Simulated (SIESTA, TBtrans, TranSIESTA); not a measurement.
# Transport through point contact of two Au(111) tips, apexes (Au and Au) 2.95 Å apart as built, 3 x 3 cell (relaxed at zero bias, lead layers held), part 3 of 4

The experiment to be met: in break junctions of the monovalent metals, Au among them, the last plateau before tunnelling lies close to 1 G0 and is taken as a one-atom contact (Quantum properties of atomic-sized conductors (review, 2002), arXiv cond-mat/0208239). Aim: how much does the transmission of point contact of two Au(111) tips, apexes (Au and Au) 2.95 Å apart as built, 3 x 3 cell (relaxed at zero bias, lead layers held) hang on the level of theory, and what does each level cost? The current runs along the third cell vector; the first and last atoms are layers of the leads.

SIESTA 5.4.2, TBtrans 5.4.2 and TranSIESTA 5.4.2; PBE, numerical atomic orbitals (SZP), PseudoDojo norm-conserving files converted to PSML; other levels are named step by step (the session's first sound run).

So far, transmission at the Fermi level: step 5 (T(E) at 0 V, case PBE, SZP, periodic) 0.562. Also open channels of the lead: step 5 7.69.

### 7. T(E) at 0 V, case basis SZ

This step: PBE, numerical atomic orbitals (SZ), PseudoDojo norm-conserving files converted to PSML; Hamiltonian of the periodic cell between leads' self-energies (TBtrans 5.4.2).

Contents of TBT.fdf:

```
TS.Voltage 0 eV
TBT.HS DEV.TSHS
%block TBT.k
  4 0 0 0.0
  0 4 0 0.0
  0 0 1 0.0
%endblock TBT.k
%block TBT.Contour.line
  from -1.02 eV to 1.02 eV
  delta 0.04 eV
  method mid-rule
%endblock TBT.Contour.line
TBT.T.Bulk true
TBT.DOS.Gf true
TBT.T.Eig 5
TBT.Elecs.Eta 0.0001 eV
%include DEV.fdf
```

Command:

```console
$ OMP_NUM_THREADS=1 mpirun -n 8 tbtrans TBT.fdf > sz.tbt0.out
```

Log:

```text
[set-up: chosen lines alone; mixer, timer, moment and ruler lines and repeats of a warning are left out throughout]
                           *  WELCOME TO TBtrans  *
reinit: Reading from file TBT.fdf
reinit: System Label: DEV
tbt: Number of transport k-points = 10
tbt: Electronic temperature (reference)             =  300.0000 K
tbt: No applied bias
tbt:           >> Electrodes <<
tbt: >> Left
tbt:   Chemical shift                               =    0.000000 eV
tbt:   Electronic temperature                       =  300.000000 K
[...]
tbt:   Electronic temperature                       =  300.000000 K
tbt:   Electrode self-energy imaginary Eta          =  0.1000E-03 eV
ts:              >> TBtrans contour <<
 Left principal cell is perfect!
 Right principal cell is perfect!
Region (17): [A]-device
  [ 28 -- 44 ]
  [ 1 -- 27 ]
  [ 28 -- 31 ]
  [ 45 -- 71 ]
  [ 33 -- 44 ]
Region (3): [TRI] device region
tbt: [memory] sum of electrode and sparse: 14.348 MB
tbt: Estimated file size of DEV.TBT.nc: 1.406 MB
[...]
Currents (ensure entire Fermi function window):
Left -> Right, V [V] / I [A]:  0.00000     V /  0.00000     A
Left -> Right, V [V] / P [W]:  0.00000     V /  0.00000     W
```

The job ended after 4 min (8 MPI ranks of Arm Neoverse N1, shared host; peak memory 0.55 GiB).

One spin. Table of transmission by energy, zero at the Fermi level:

energy (eV), transmission and a bar from the least value:
```
   -1.000      0.179 ############################
   -0.920      0.181 #############################
   -0.800      0.182 ##############################
   -0.720      0.183 ##############################
   -0.680      0.183 ##############################
   -0.600      0.183 ##############################
   -0.520      0.182 #############################
   -0.440      0.181 #############################
   -0.320      0.180 ############################
   -0.240      0.179 ############################
   -0.160      0.178 ###########################
   -0.040      0.175 #########################
    0.000      0.174 ########################
    0.040      0.173 #######################
    0.160      0.169 #####################
    0.240      0.166 ###################
    0.320      0.162 #################
    0.440      0.157 ##############
    0.520      0.154 ###########
    0.600      0.151 #########
    0.720      0.147 #######
    0.800      0.144 #####
    0.920      0.139 ##
    1.000      0.136
```

The conductance is 0.174 G0, 0.31 times that of the case PBE, SZP, periodic. At the Fermi level one eigenchannel carries it, with T = 0.17 (means over the transverse mesh). The thermopower is positive, since T(E) falls through the Fermi level.

### 8. Self-consistent junction, 0 V, case basis DZP

This step: PBE, numerical atomic orbitals (DZP), PseudoDojo norm-conserving files converted to PSML; periodic run of the junction (SIESTA 5.4.2).

Changed here: basis DZP. A smaller basis is cheaper as a rule and a larger one more complete; the conductance shows what that is worth. The electrode was run again at this level first.

Contents of DEV.fdf:

```
SystemLabel DEV
NumberOfAtoms 71
NumberOfSpecies 1
%block ChemicalSpeciesLabel
  1 79 Au
%endblock ChemicalSpeciesLabel
LatticeConstant 1.0 Ang
%block LatticeVectors
  8.845906 0.000000 0.000000
  4.422953 7.660779 0.000000
  0.000000 0.000000 26.784751
%endblock LatticeVectors
AtomicCoordinatesFormat Ang
%block AtomicCoordinatesAndAtomicSpecies
  0.000000 0.000000 1.203775 1
  1.474318 2.553593 1.203775 1
  2.948635 5.107186 1.203775 1
  2.948635 0.000000 1.203775 1
  4.422953 2.553593 1.203775 1
  5.897271 5.107186 1.203775 1
  5.897271 0.000000 1.203775 1
  7.371588 2.553593 1.203775 1
  8.845906 5.107186 1.203775 1
  1.474318 0.851198 3.611326 1
  2.948635 3.404791 3.611326 1
  4.422953 5.958384 3.611326 1
  4.422953 0.851198 3.611326 1
  5.897271 3.404791 3.611326 1
  7.371588 5.958384 3.611326 1
  7.371588 0.851198 3.611326 1
  8.845906 3.404791 3.611326 1
  10.320223 5.958384 3.611326 1
  2.948635 1.702395 6.018877 1
  4.422953 4.255988 6.018877 1
  5.897271 6.809581 6.018877 1
  5.897271 1.702395 6.018877 1
  7.371588 4.255988 6.018877 1
  8.845906 6.809581 6.018877 1
  8.845906 1.702395 6.018877 1
  10.320223 4.255988 6.018877 1
  11.794541 6.809581 6.018877 1
  5.899808 5.048364 8.162604 1
  4.482050 2.587712 8.163511 1
  7.321921 2.585203 8.162603 1
  5.905449 3.409510 10.288103 1
  5.906569 3.410158 14.073550 1
  5.900041 5.044449 16.205382 1
  4.486346 2.590192 16.203862 1
  7.318641 2.587358 16.205385 1
  2.948635 1.702395 18.358324 1
  4.422953 4.255988 18.358324 1
  5.897271 6.809581 18.358324 1
  5.897271 1.702395 18.358324 1
  7.371588 4.255988 18.358324 1
  8.845906 6.809581 18.358324 1
  8.845906 1.702395 18.358324 1
  10.320223 4.255988 18.358324 1
  11.794541 6.809581 18.358324 1
  0.000000 0.000000 20.765875 1
  1.474318 2.553593 20.765875 1
  2.948635 5.107186 20.765875 1
  2.948635 0.000000 20.765875 1
  4.422953 2.553593 20.765875 1
  5.897271 5.107186 20.765875 1
  5.897271 0.000000 20.765875 1
  7.371588 2.553593 20.765875 1
  8.845906 5.107186 20.765875 1
  1.474318 0.851198 23.173425 1
  2.948635 3.404791 23.173425 1
  4.422953 5.958384 23.173425 1
  4.422953 0.851198 23.173425 1
  5.897271 3.404791 23.173425 1
  7.371588 5.958384 23.173425 1
  7.371588 0.851198 23.173425 1
  8.845906 3.404791 23.173425 1
  10.320223 5.958384 23.173425 1
  2.948635 1.702395 25.580976 1
  4.422953 4.255988 25.580976 1
  5.897271 6.809581 25.580976 1
  5.897271 1.702395 25.580976 1
  7.371588 4.255988 25.580976 1
  8.845906 6.809581 25.580976 1
  8.845906 1.702395 25.580976 1
  10.320223 4.255988 25.580976 1
  11.794541 6.809581 25.580976 1
%endblock AtomicCoordinatesAndAtomicSpecies
XC.Functional GGA
XC.Authors PBE
PAO.BasisSize DZP
PAO.EnergyShift 0.01 Ry
PAO.SplitNorm 0.15
Mesh.Cutoff 300 Ry
ElectronicTemperature 300 K
Spin non-polarized
MaxSCFIterations 200
SCF.MustConverge true
SCF.DM.Tolerance 0.0001
SCF.H.Tolerance 0.001 eV
SCF.Mixer.Method Pulay
SCF.Mixer.Weight 0.05
SCF.Mixer.History 10
WriteMullikenPop 1
%block kgrid.MonkhorstPack
  4 0 0 0.0
  0 4 0 0.0
  0 0 2 0.0
%endblock kgrid.MonkhorstPack
%block TS.Elecs
  Left
  Right
%endblock TS.Elecs
%block TS.Elec.Left
  HS ELEC.TSHS
  chemical-potential Left
  semi-inf-direction -A3
  electrode-position 1
  bulk false
  Eta 0.0001 eV
  Out-of-core true
  tbt.Out-of-core false
%endblock TS.Elec.Left
%block TS.Elec.Right
  HS ELEC.TSHS
  chemical-potential Right
  semi-inf-direction +A3
  electrode-position end -1
  bulk false
  Eta 0.0001 eV
  Out-of-core true
  tbt.Out-of-core false
%endblock TS.Elec.Right
%block TS.ChemPots
  Left
  Right
%endblock TS.ChemPots
%block TS.ChemPot.Left
  mu V/2
  contour.eq
    begin
      C-Left
      T-Left
    end
%endblock TS.ChemPot.Left
%block TS.Contour.C-Left
  part circle
  from -130.0 eV + V/2 to -10 kT + V/2
  points 40
  method g-legendre
%endblock TS.Contour.C-Left
%block TS.Contour.T-Left
  part tail
  from prev to inf
  points 10
  method g-fermi
%endblock TS.Contour.T-Left
%block TS.ChemPot.Right
  mu -V/2
  contour.eq
    begin
      C-Right
      T-Right
    end
%endblock TS.ChemPot.Right
%block TS.Contour.C-Right
  part circle
  from -130.0 eV - V/2 to -10 kT - V/2
  points 40
  method g-legendre
%endblock TS.Contour.C-Right
%block TS.Contour.T-Right
  part tail
  from prev to inf
  points 10
  method g-fermi
%endblock TS.Contour.T-Right
TS.Elecs.Neglect.Principal true
TS.Contours.Eq.Pole 2.5 eV
%block TS.Contours.nEq
  neq
%endblock TS.Contours.nEq
%block TS.Contour.nEq.neq
  part line
  from -|V|/2 - 5 kT to |V|/2 + 5 kT
  delta 0.02 eV
  method mid-rule
%endblock TS.Contour.nEq.neq
SaveElectrostaticPotential true
DM.UseSaveDM true
SolutionMethod diagon
TS.HS.Save true
```

Command:

```console
$ OMP_NUM_THREADS=1 mpirun -n 8 siesta DEV.fdf > dzp.scf0.out
```

Log:

```text
[...]
initatomlists: Number of atoms, orbitals, and projectors:     71  1349  1775
siesta: k-grid: Number of k-points = 23
Attempting to read DM from file... Failed...
InitMesh: MESH = 80 x 80 x 288 = 1843200
[...]
iscf     Eharris(eV)        E_KS(eV)     FreeEng(eV)     dDmax    Ef(eV) dHmax(eV)
[...]
scf:   19  -286217.381511  -286217.381505  -286217.420860  0.000101 -2.353503  0.003498
   scf:   20  -286217.381486  -286217.381497  -286217.420872  0.000211 -2.354393  0.001273
   scf:   21  -286217.381475  -286217.381486  -286217.420873  0.000065 -2.354692  0.001084
   scf:   22  -286217.381486  -286217.381486  -286217.420874  0.000056 -2.354700  0.000902
[...]
SCF Convergence by DM+H criterion
max |DM_out - DM_in|         :     0.0000557744
max |H_out - H_in|      (eV) :     0.0009021362
SCF cycle converged after 22 iterations
siesta:         Total = -286217.381486
siesta:         Fermi =      -2.354700
dhscf: Vacuum level (max, mean) =    1.958467    1.732626 eV
Job completed
```

It took 25 min on 8 MPI ranks; peak memory 2.1 GiB.

The largest force on an atom between the electrode layers is 1.3 eV/Å; atoms there that the relaxation held count too.

### 9. Transmission at zero bias, case basis DZP

This step: PBE, numerical atomic orbitals (DZP), PseudoDojo norm-conserving files converted to PSML; Hamiltonian of the periodic cell between leads' self-energies (TBtrans 5.4.2).

TBT.fdf is that of step 7.

Command:

```console
$ OMP_NUM_THREADS=1 mpirun -n 8 tbtrans TBT.fdf > dzp.tbt0.out
```

Log:

```text
[set-up: chosen lines alone; mixer, timer, moment and ruler lines and repeats of a warning are left out throughout]
                           *  WELCOME TO TBtrans  *
reinit: Reading from file TBT.fdf
reinit: System Label: DEV
tbt: Number of transport k-points = 10
tbt: Electronic temperature (reference)             =  300.0000 K
tbt: No applied bias
tbt:           >> Electrodes <<
tbt: >> Left
tbt:   Chemical shift                               =    0.000000 eV
tbt:   Electronic temperature                       =  300.000000 K
[...]
tbt:   Electronic temperature                       =  300.000000 K
tbt:   Electrode self-energy imaginary Eta          =  0.1000E-03 eV
ts:              >> TBtrans contour <<
 Left principal cell is perfect!
 Right principal cell is perfect!
Region (17): [A]-device
  [ 28 -- 44 ]
  [ 1 -- 27 ]
  [ 28 -- 31 ]
  [ 45 -- 71 ]
  [ 33 -- 44 ]
Region (3): [TRI] device region
tbt: [memory] sum of electrode and sparse: 50.061 MB
tbt: Estimated file size of DEV.TBT.nc: 2.653 MB
[...]
Currents (ensure entire Fermi function window):
Left -> Right, V [V] / I [A]:  0.00000     V /  0.00000     A
Left -> Right, V [V] / P [W]:  0.00000     V /  0.00000     W
```

It took 25 min on 8 MPI ranks; peak memory 1.2 GiB.

One spin. Transmission against energy, zero at the Fermi level:

```
energy (eV)  transmission
     -1.000         0.307
     -0.920         0.324
     -0.880         0.333
     -0.800         0.351
     -0.720         0.370
     -0.640         0.390
     -0.600         0.411
     -0.520         0.400
     -0.440         0.454
     -0.360         0.431
     -0.320         0.442
     -0.240         0.473
     -0.160         0.509
     -0.120         0.527
     -0.040         0.562
      0.000         0.580
      0.040         0.598
      0.120         0.636
      0.160         0.659
      0.200         0.690
      0.240         0.567
      0.320         0.434
      0.360         0.434
      0.440         0.444
      0.520         0.458
      0.600         0.474
      0.640         0.483
      0.720         0.501
      0.800         0.521
      0.880         0.543
      0.920         0.555
      1.000         0.582
```

The conductance is 0.580 G0, 3.0 % over that of the case PBE, SZP, periodic. At the Fermi level one eigenchannel carries it, with T = 0.58 (means over the transverse mesh).

### 10. The junction at zero bias, case functional LDA

This step: LDA, numerical atomic orbitals (SZP), PseudoDojo norm-conserving files converted to PSML; periodic run of the junction (SIESTA 5.4.2).

Changed here: functional LDA. The functional moves the levels of the channel against the Fermi level. The electrode was run again at this level first.

Changes to DEV.fdf since step 8:

```diff
@@ -86,5 +86,5 @@
 %endblock AtomicCoordinatesAndAtomicSpecies
-XC.Functional GGA
-XC.Authors PBE
-PAO.BasisSize DZP
+XC.Functional LDA
+XC.Authors PW92
+PAO.BasisSize SZP
 PAO.EnergyShift 0.01 Ry
```

Command:

```console
$ OMP_NUM_THREADS=1 mpirun -n 8 siesta DEV.fdf > lda.scf0.out
```

Log:

```text
[...]
initatomlists: Number of atoms, orbitals, and projectors:     71   923  1775
siesta: k-grid: Number of k-points = 23
Attempting to read DM from file... Failed...
InitMesh: MESH = 80 x 80 x 288 = 1843200
[...]
iscf     Eharris(eV)        E_KS(eV)     FreeEng(eV)     dDmax    Ef(eV) dHmax(eV)
[...]
scf:   19  -284922.863088  -284922.863133  -284922.907597  0.000120 -2.533409  0.004223
   scf:   20  -284922.863074  -284922.863104  -284922.907607  0.000057 -2.533803  0.002542
   scf:   21  -284922.863077  -284922.863090  -284922.907610  0.000027 -2.533935  0.002391
   scf:   22  -284922.863035  -284922.863063  -284922.907615  0.000041 -2.534135  0.000729
[...]
SCF Convergence by DM+H criterion
max |DM_out - DM_in|         :     0.0000414361
max |H_out - H_in|      (eV) :     0.0007293324
SCF cycle converged after 22 iterations
siesta:         Total = -284922.863063
siesta:         Fermi =      -2.534135
dhscf: Vacuum level (max, mean) =    1.702075    1.341231 eV
Job completed
```

The job ended after 10 min (8 MPI ranks; peak memory 1.8 GiB).

The largest force on an atom between the electrode layers is 1.3 eV/Å; atoms there that the relaxation held count too.

### 11. Transmission at zero bias, case functional LDA

This step: LDA, numerical atomic orbitals (SZP), PseudoDojo norm-conserving files converted to PSML; Hamiltonian of the periodic cell between leads' self-energies (TBtrans 5.4.2).

TBT.fdf is that of step 9.

Command:

```console
$ OMP_NUM_THREADS=1 mpirun -n 8 tbtrans TBT.fdf > lda.tbt0.out
```

Log:

```text
[set-up: chosen lines alone; mixer, timer, moment and ruler lines and repeats of a warning are left out throughout]
                           *  WELCOME TO TBtrans  *
reinit: Reading from file TBT.fdf
reinit: System Label: DEV
tbt: Number of transport k-points = 10
tbt: Electronic temperature (reference)             =  300.0000 K
tbt: No applied bias
tbt:           >> Electrodes <<
tbt: >> Left
tbt:   Chemical shift                               =    0.000000 eV
tbt:   Electronic temperature                       =  300.000000 K
[...]
tbt:   Electronic temperature                       =  300.000000 K
tbt:   Electrode self-energy imaginary Eta          =  0.1000E-03 eV
ts:              >> TBtrans contour <<
 Left principal cell is perfect!
 Right principal cell is perfect!
Region (17): [A]-device
  [ 28 -- 44 ]
  [ 1 -- 27 ]
  [ 28 -- 31 ]
  [ 45 -- 71 ]
  [ 33 -- 44 ]
Region (3): [TRI] device region
tbt: [memory] sum of electrode and sparse: 26.832 MB
tbt: Estimated file size of DEV.TBT.nc: 1.821 MB
[...]
Currents (ensure entire Fermi function window):
Left -> Right, V [V] / I [A]:  0.00000     V /  0.00000     A
Left -> Right, V [V] / P [W]:  0.00000     V /  0.00000     W
```

Elapsed: 8.2 min, on 8 MPI ranks; peak memory 0.77 GiB.

One spin. The transmission by energy, zero at the Fermi level:

energy (eV), transmission and a bar from the least value:
```
   -1.000      0.248 
   -0.920      0.264 #
   -0.880      0.273 ##
   -0.800      0.291 ###
   -0.720      0.308 ####
   -0.640      0.359 ########
   -0.600      0.354 #######
   -0.520      0.365 ########
   -0.440      0.394 ##########
   -0.360      0.388 ##########
   -0.320      0.400 ###########
   -0.240      0.437 #############
   -0.160      0.480 ################
   -0.120      0.502 ##################
   -0.040      0.546 #####################
    0.000      0.571 ######################
    0.040      0.598 ########################
    0.120      0.681 ##############################
    0.160      0.589 ########################
    0.240      0.417 ############
    0.320      0.417 ############
    0.360      0.423 ############
    0.440      0.438 #############
    0.520      0.455 ##############
    0.600      0.474 ################
    0.640      0.484 ################
    0.720      0.505 ##################
    0.800      0.527 ###################
    0.880      0.551 #####################
    0.920      0.563 ######################
    1.000      0.587 ########################
```

The conductance is 0.572 G0, 1.6 % over that of the case PBE, SZP, periodic. At the Fermi level one eigenchannel carries it, with T = 0.57 (means over the transverse mesh).

### 12. Transmission at zero bias, case transverse k mesh 1×1

This step: PBE, numerical atomic orbitals (SZP), PseudoDojo norm-conserving files converted to PSML; Hamiltonian of the periodic cell between leads' self-energies (TBtrans 5.4.2).

Changed here: transverse k mesh 1×1. Tunnelling and scattering vary across the zone, so the transverse mesh is tested.

Changes to TBT.fdf since step 11:

```diff
@@ -3,4 +3,4 @@
 %block TBT.k
-  4 0 0 0.0
-  0 4 0 0.0
+  1 0 0 0.0
+  0 1 0 0.0
   0 0 1 0.0
```

Command:

```console
$ OMP_NUM_THREADS=1 mpirun -n 8 tbtrans TBT.fdf > gamma.tbt0.out
```

Log:

```text
[set-up: chosen lines alone; mixer, timer, moment and ruler lines and repeats of a warning are left out throughout]
                           *  WELCOME TO TBtrans  *
reinit: Reading from file TBT.fdf
reinit: System Label: DEV
tbt: Number of transport k-points = 1
tbt: Electronic temperature (reference)             =  300.0000 K
tbt: No applied bias
tbt:           >> Electrodes <<
tbt: >> Left
tbt:   Chemical shift                               =    0.000000 eV
tbt:   Electronic temperature                       =  300.000000 K
[...]
tbt:   Electronic temperature                       =  300.000000 K
tbt:   Electrode self-energy imaginary Eta          =  0.1000E-03 eV
ts:              >> TBtrans contour <<
 Left principal cell is perfect!
 Right principal cell is perfect!
Region (17): [A]-device
  [ 28 -- 44 ]
  [ 1 -- 27 ]
  [ 28 -- 31 ]
  [ 45 -- 71 ]
  [ 33 -- 44 ]
Region (3): [TRI] device region
tbt: [memory] sum of electrode and sparse: 26.832 MB
tbt: Estimated file size of DEV.TBT.nc: 195.676 kB
[...]
Currents (ensure entire Fermi function window):
Left -> Right, V [V] / I [A]:  0.00000     V /  0.00000     A
Left -> Right, V [V] / P [W]:  0.00000     V /  0.00000     W
```

It took 50 s on 8 MPI ranks; peak memory 0.77 GiB.

One spin. Transmission against energy, zero at the Fermi level:

energy (eV), transmission and a bar:
```
   -1.000      0.317 ########
   -0.920      0.358 #########
   -0.880      0.381 ##########
   -0.800      0.434 ############
   -0.720      0.494 ##############
   -0.640      0.778 #######################
   -0.600      0.989 ##############################
   -0.520      0.537 ###############
   -0.440      0.980 ##############################
   -0.360      0.257 ######
   -0.320      0.148 ##
   -0.240      0.089 #
   -0.160      0.075 
   -0.120      0.073 
   -0.040      0.073 
    0.000      0.074 
    0.040      0.075 
    0.120      0.080 
    0.160      0.083 
    0.240      0.090 #
    0.320      0.098 #
    0.360      0.103 #
    0.440      0.114 #
    0.520      0.127 ##
    0.600      0.143 ##
    0.640      0.152 ###
    0.720      0.173 ###
    0.800      0.198 ####
    0.880      0.230 #####
    0.920      0.248 ######
    1.000      0.292 #######
```

The conductance is 0.0741 G0, 0.13 times that of the case PBE, SZP, periodic. The largest eigenchannels at the Fermi level pass 0.071, 0.0012 and 0.0012.

[end of part 3 of 4]

[Logs are printed without paths, hosts, clocks, repeated set-up lines and the standing remarks that a program may print on its own settings, such as how far it seeks lower states.]

[Hosts, paths, dates, database ids (printed as entryN), source tags and the programs' standing remarks are cut or masked in the printed files.]

[The hand estimate by Mott's formula is printed only where it lies within 25 % of the full integral.]
